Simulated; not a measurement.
# Charge state +2 of Mo_Ga in GaN (F-43m), part 2 of 2

How does the lattice of GaN (F-43m) respond to Mo_Ga at charge +2, and which states lie at the filling edge? The model is a cell of 54 host atoms with 1 Ga taken out and 1 Mo put in.

Plane-wave PAW DFT, r2SCAN; relaxation and single points of a defect supercell at fixed charge in a uniform background.

So far: The structure; Geometry, r2SCAN.

## 3. Levels and charges at this geometry

Level of this step: plane-wave PAW DFT, r2SCAN; single point of a charged defect supercell on the structure relaxed with r2SCAN; PAW set soft_1.

This run also reports how far each state near the gap is spread, and the spin density at the nuclei.

Input file qp2_M1.point/input.yaml:

```yaml
crystal:
  checkpoint: "../qp2_M1.relax.run"
  host: checkpoint
total_charge: 2
basis:
  ecutwfc: 500
  xc_grid: 2
hamiltonian:
  xc: r2scan
  pseudopotentials: { kind: paw, paw: { folder: soft_1 } }
kpoints:
  mp_grid: { grid: [2, 2, 2], shift: [0.5, 0.5, 0.5] }
magnetization:
  spin_polarized: true
  initial_magnetization: 1
  spin_locking: { lock_magnetization: hard }
scf:
  occupations: { method: fermi_dirac, width: 0.01 }
  max_iter: 60
output:
  forces: true
  eigenvalues: true
  charged_corrections:
    epsilon: 6.0
    static_epsilon: 10.56
    defect_position: [0.333333, 0.666667, 0.666667]
  eigenstates: { localisation: true }
  populations: true
  efg: {}
checkpoint:
  read: "../qp2_M1.relax.run"
  write: "../qp2_M1.point.run"
  compress: false
  write_wavefunctions: false
  write_every: 100000
```

Run with:

```
> dft run input.yaml --threads 8 --pin off --max-ram 15073MiB --backend cpu --events-out ev --progress --plain --runs-dir out
```

Numbers of over 12 decimals in the logs are rounded to 6 here.

The program printed:

```text
[...]
crystal.checkpoint: the structure is that of <dir>, a `relax` run, at its step 12: its result, under r2scan at a charge of 2 e; 54 atoms read, 1 with a starting moment; crystal.structure_sha256 for this input is
Mo: output.efg is read without spin–orbit coupling, which moves field gradients at and beside such atoms by some per cent and up to a factor of two; PAW files take it under magnetization.noncollinear and magnetization.spin_orbit
[...]
Crystal: 54 atoms, lattice volume = 614.353 Å³
Basis set: ecut = 500 eV, 15593 PW (Γ), exchange–correlation on 144×144×144 points (8 copies of the dense FFT grid, shifted against one another)
Bands: 297, of which v1, the nominal top of the filled ones, is band 243 counted from 1 (242 counted from 0)
Symmetry: 1 space group operations
[...]
k-points: 4 of 8 (time reversal used)
[...]
Stability of the state it starts from, as read at its close in the collinear treatment: not read, because the mixer in use, unlike msr1, does not test its closes by its own steps (another_mixer); its run was given moments
Starting moments: Σ|m| = 1 μB on 1 of 54 sites; this step starts from the density that it was given
[...]
SCF iter   2: F=-113959.671859 eV  HF=-113959.671859 eV  |F-HF|=1.08e-9  |Δ(HF+E_count)|=   1.95e-9  Δρ=9.56e-7 (↑9.56e-7 ↓5.53e-7)  dr2=9.06e-9  dr2_τ=7.03e-11  dr2_m=3.34e-10  M=1.000 μB ∫|m|=1.170 μB  ethr=2.14e-12  ⟨swp⟩=3.0  Hψ=5334  notcnv=0
SCF 1 converged in 2 iterations: F = -113959.671859 eV  dr2 = 9.06e-9
[...]
this state was not tested for a lower state beside it, because the mixer in use, unlike msr1, does not test its closes by its own steps (another_mixer; see scf.mixing.algorithm and scf.lower_state_search)
SCF converged after 2 iterations
Magnetization: 1.0000 μB (243.0000 up, 242.0000 down)
Absolute magnetization: 1.1715 μB (∫|ρ↑−ρ↓|, with the PAW one-centre terms)
[...]
Per-site moments (μB) at R_I (Å): [(-1.4901911762801813e-5, 0.800559), (-7.209997663007583e-5, 0.798301), (-1.5758328254941153e-5, 0.800518), [... 51 left out ...]
Free energy (F): -113959.671859 eV
[...]
Internal energy: -113959.671859 eV  (E = F + TS)
E sigma→0 (E₀):  -113959.671859 eV
Entropy (-TS):   -0.000000 eV (-0.000 meV/atom)
Fermi energy:    11.094383 (↑ 11.094383, ↓ 10.634875) eV
[...]
--- Forces (eV/Å), atoms counted from 1 ---
  atom   1  Ga    -0.00731845    -0.00159410     0.00512003
  atom   2  N     -0.00264075     0.00295701     0.00328204
  [... 2 atoms left out ...]
  atom   5  Ga     0.00725955     0.00575563    -0.00428638
  [... 12 atoms left out ...]
  atom  18  N      0.00193672     0.00384160    -0.00340452
  [... 2 atoms left out ...]
  atom  21  Ga     0.00115944    -0.00442920    -0.00174251
  [... 1 atom left out ...]
  atom  23  Ga     0.01018258    -0.00051219    -0.00702124
  [... 6 atoms left out ...]
  atom  30  N      0.00147582     0.00399782    -0.00603964
  atom  31  Ga     0.01013782    -0.00509240     0.00069587
  [... 1 atom left out ...]
  atom  33  Ga     0.00059137    -0.00725479     0.00136048
  atom  34  N      0.00179056    -0.00388717     0.00105471
  atom  35  Mo     0.01049199    -0.00246143    -0.00615432
  atom  36  N      0.00232021    -0.00298814    -0.00230083
  [... 18 atoms left out ...]
  max |Σ_I F_I| component: 6.12e-3 eV/Å
--- PAW observables at the nuclei: V_zz in 10²¹ V/m², potentials from the cell's mean, atoms counted from 1 ---
  [... 8 lines on atoms farther from the defect left out ...]
  atom   5  Ga V_zz =    +7.808717   η = 0.0673   by run symmetry: allowed
            electrostatic potential = -4135.261675 V   contact ρ = 191345.254139 e/Å³   contact ρ_s (e/Å³): all electrons +0.027149, valence +0.027184
  [... 24 lines on atoms farther from the defect left out ...]
  atom  18  N  V_zz =    +1.256393   η = 0.2081   by run symmetry: allowed
[...]
atom  21  Ga V_zz =    +5.787894   η = 0.0227   by run symmetry: allowed
[...]
atom  23  Ga V_zz =    +5.912255   η = 0.0229   by run symmetry: allowed
[...]
atom  30  N  V_zz =    +1.256928   η = 0.2169   by run symmetry: allowed
[...]
atom  31  Ga V_zz =    +7.860017   η = 0.0719   by run symmetry: allowed
[...]
atom  33  Ga V_zz =    +7.755927   η = 0.0710   by run symmetry: allowed
[...]
atom  34  N  V_zz =    +1.279665   η = 0.1736   by run symmetry: allowed
[...]
atom  35  Mo V_zz =   +12.085889   η = 0.0477   by run symmetry: allowed
[...]
atom  36  N  V_zz =    +1.271699   η = 0.1795   by run symmetry: allowed
[...]
--- Charged-cell corrections in eV (Makov–Payne, q = +2.000 e, ε = 6.000 of the electrons, 10.560 with the ions) ---
[...]
E_corr1          = +1.630788  (monopole, q²α_M/2εL)
  F Makov-Payne    = n/a  (the rows are of the electrons' constant alone; dft place-levels tells what screens the charge)
[...]
--- Band table (eV; the first three rows and the last of 8) ---
[...]
[... further k-points left out ...]
--- Löwdin populations: 54 sites ---
  site symbol       q [e]    m [muB]
     0     Ga     12.1352    -0.0001
     1      N      5.7886    -0.0001
  [... 2 atoms left out ...]
     4     Ga     12.1459     0.0013
  [... 12 atoms left out ...]
    17      N      5.6841     0.0052
  [... 2 atoms left out ...]
    20     Ga     12.1550     0.0143
  [... 1 atom left out ...]
    22     Ga     12.1547     0.0140
  [... 6 atoms left out ...]
    29      N      5.6842     0.0052
    30     Ga     12.1457     0.0014
  [... 1 atom left out ...]
    32     Ga     12.1452     0.0014
    33      N      5.6847     0.0060
    34     Mo     12.6417     0.8352
    35      N      5.6838     0.0045
  [... 18 atoms left out ...]
  spilling = 0.001673 (of n_electrons = 485.000000)
```

Elapsed: 55 s, on 8 threads of Arm Neoverse V2, shared host; peak memory 7.9 GiB.

From eigenstates.tsv, first k-point; energies on the run's zero. The participation number counts the atoms that a state is spread over, of 54; bands count from 0.

| spin | band | energy (eV) | occupation | participation | largest share on | share |
| --- | --- | --- | --- | --- | --- | --- |
| down | 236 | 8.902 | 1.00 | 28.9 | N40 | 0.05 |
| down | 237 | 8.934 | 1.00 | 27.4 | N38 | 0.08 |
| down | 238 | 9.087 | 1.00 | 32.7 | N38 | 0.05 |
| down | 239 | 9.094 | 1.00 | 33.2 | N38 | 0.05 |
| down | 240 | 9.561 | 1.00 | 27.7 | N40 | 0.06 |
| down | 241 | 9.564 | 1.00 | 28.0 | N2 | 0.06 |
| down | 242 | 11.719 | 0.00 | 3.1 | Mo35 | 0.56 |
| down | 243 | 12.357 | 0.00 | 2.9 | Mo35 | 0.58 |
| down | 244 | 12.488 | 0.00 | 51.1 | Mo35 | 0.05 |
| down | 245 | 13.236 | 0.00 | 6.4 | Mo35 | 0.36 |
| down | 246 | 13.421 | 0.00 | 5.6 | Mo35 | 0.39 |
| up | 237 | 8.932 | 1.00 | 27.2 | N38 | 0.08 |
| up | 238 | 9.081 | 1.00 | 32.9 | N38 | 0.05 |
| up | 239 | 9.084 | 1.00 | 32.6 | N38 | 0.05 |
| up | 240 | 9.558 | 1.00 | 27.8 | N2 | 0.06 |
| up | 241 | 9.560 | 1.00 | 27.6 | N40 | 0.06 |
| up | 242 | 10.813 | 1.00 | 3.6 | Mo35 | 0.51 |
| up | 243 | 11.253 | 0.00 | 3.3 | Mo35 | 0.53 |
| up | 244 | 12.456 | 0.00 | 47.7 | Mo35 | 0.06 |
| up | 245 | 13.102 | 0.00 | 6.8 | Mo35 | 0.35 |
| up | 246 | 13.256 | 0.00 | 5.2 | Mo35 | 0.40 |
| up | 247 | 13.289 | 0.00 | 5.3 | Mo35 | 0.40 |

Under r2SCAN at the first k-point of a 2×2×2 shifted mesh, the highest filled state is spin up, spread over 4 of 54 atoms, and the lowest empty one, 0.44 eV above it, is spin up, spread over 3 of 54 atoms.

Valence electrons by atom (Löwdin), nearest atoms first, with the excess over far atoms of the same element, which can also hold differences between inequivalent host sites (the log counts sites from 0):

| atom | distance from the centre (Å) | electrons | excess |
| --- | --- | --- | --- |
| Mo35 | 0.01 | 12.642 | - |
| N36 | 1.92 | 5.684 | -0.101 |
| N34 | 1.92 | 5.685 | -0.100 |
| N18 | 1.93 | 5.684 | -0.101 |
| N30 | 1.93 | 5.684 | -0.101 |
| Ga5 | 3.22 | 12.146 | 0.011 |
| Ga31 | 3.22 | 12.146 | 0.010 |
| Ga23 | 3.23 | 12.155 | 0.019 |

The largest moments in the atoms' spheres: Mo35 0.47, N34 0.01, N30 0.01, N18 0.01, N36 0.01, Ga17 0.00 μB.

Contact couplings A = (2/3) μ0 ge μB gN μN ρs / (2S h), for each element's most abundant magnetic isotope:

```
atom  isotope  distance from the centre (Å)  contact spin density (e/Å³)  A (MHz)
Ga17     69Ga                          3.24                        0.639    101.8
Ga21     69Ga                          3.23                        0.637    101.5
Ga25     69Ga                          3.24                        0.636    101.4
Ga53     69Ga                          3.23                        0.635    101.2
Ga29     69Ga                          3.24                        0.623     99.3
Ga51     69Ga                          3.23                        0.623     99.2
Ga13     69Ga                          3.24                        0.620     98.8
Ga23     69Ga                          3.23                        0.619     98.7
Mo35     95Mo                          0.01                        -1.95     84.7
Ga33     69Ga                          3.23                       0.0358      5.7
```

From the caveats of place-levels on the r2SCAN run of this state at a 2×2×2 shifted mesh, each cut to its opening words:

- charge +2 (1 μB): it parts from the run at its places by a charge that spreads by about 1.6 Å along one vector (1.3 Å or more is wide), by its potential at epsilon 6, taken for [...]
- charge +2 (1 μB): its alignment with the host at atomic sites is doubtful: the mean over the far sites moves by -0.1814 eV from their farther parts to their nearer, more than [...]
- charge +2 (1 μB): flagged: stability check not made

## 4. What came out

```json
{
  "charge": "+2",
  "total moment": "1.00 μB, locked in the input",
  "energy gained in the first finished relaxation of this state as set up": "2.15 eV, from the randomly displaced start",
  "largest displacement from the ideal sites": "0.07 Å",
  "neighbours of Mo35": "N 1.92, N 1.93, N 1.93, N 1.93, Ga 3.23, Ga 3.23, Ga 3.23, Ga 3.23, Ga 3.23, Ga 3.23, Ga 3.23, Ga 3.23, Ga 3.23, Ga 3.23 Å",
  "correction by place-levels, image charge and alignment (r2SCAN)": "1.30 eV",
  "move of Mo35 off its site": "0.00 Å",
  "highest filled state at the first k-point": "spin up, spread over 4 of 54 atoms",
  "lowest empty state at the first k-point": "0.44 eV above it, spin up, spread over 3 of 54 atoms",
  "largest contact hyperfine coupling": "102 MHz (69Ga, Ga17)"
}
```

At charge +2 the cell relaxes by 2.15 eV from its start (a figure that depends in part on that start) in its first finished relaxation; after the last one (r2SCAN) atoms stand up to 0.07 Å from the ideal sites; at the first k-point the highest filled state is spread over 4 of 54 atoms and the lowest empty one lies 0.44 eV above it. place-levels (r2SCAN) holds charge +2 at 1 μB, and puts (+2/+1) at 0.80 eV above the valence top, with a gap of 2.17 eV. The energy fell by 2.155 eV from the randomly displaced start; against the sites as typed, Ga53 ends farthest off, by 0.07 Å, once the mean shift is taken out. Against a neutral run at the same places, place-levels reads the difference in charge as wide (1.57 Å where it is widest against the cell, wide from 1.35 Å); the carrier so read can be that of either run. Limits: r2SCAN makes the gap too small and tends to spread out bound carriers.

[Logs are printed without paths, hosts, clocks, repeated set-up lines and the standing remarks that a program may print on its own settings, such as how far it seeks lower states.]

[Hosts, paths, dates, database ids (printed as entryN), source tags and the programs' standing remarks are cut or masked in the printed files.]

[A defect's name tells the site on which it was built; relaxed atoms can leave that site.]

[For some hosts the program warned that the k-mesh of the response run may be too coarse for force constants and the static dielectric constant; such warnings are not shown here.]
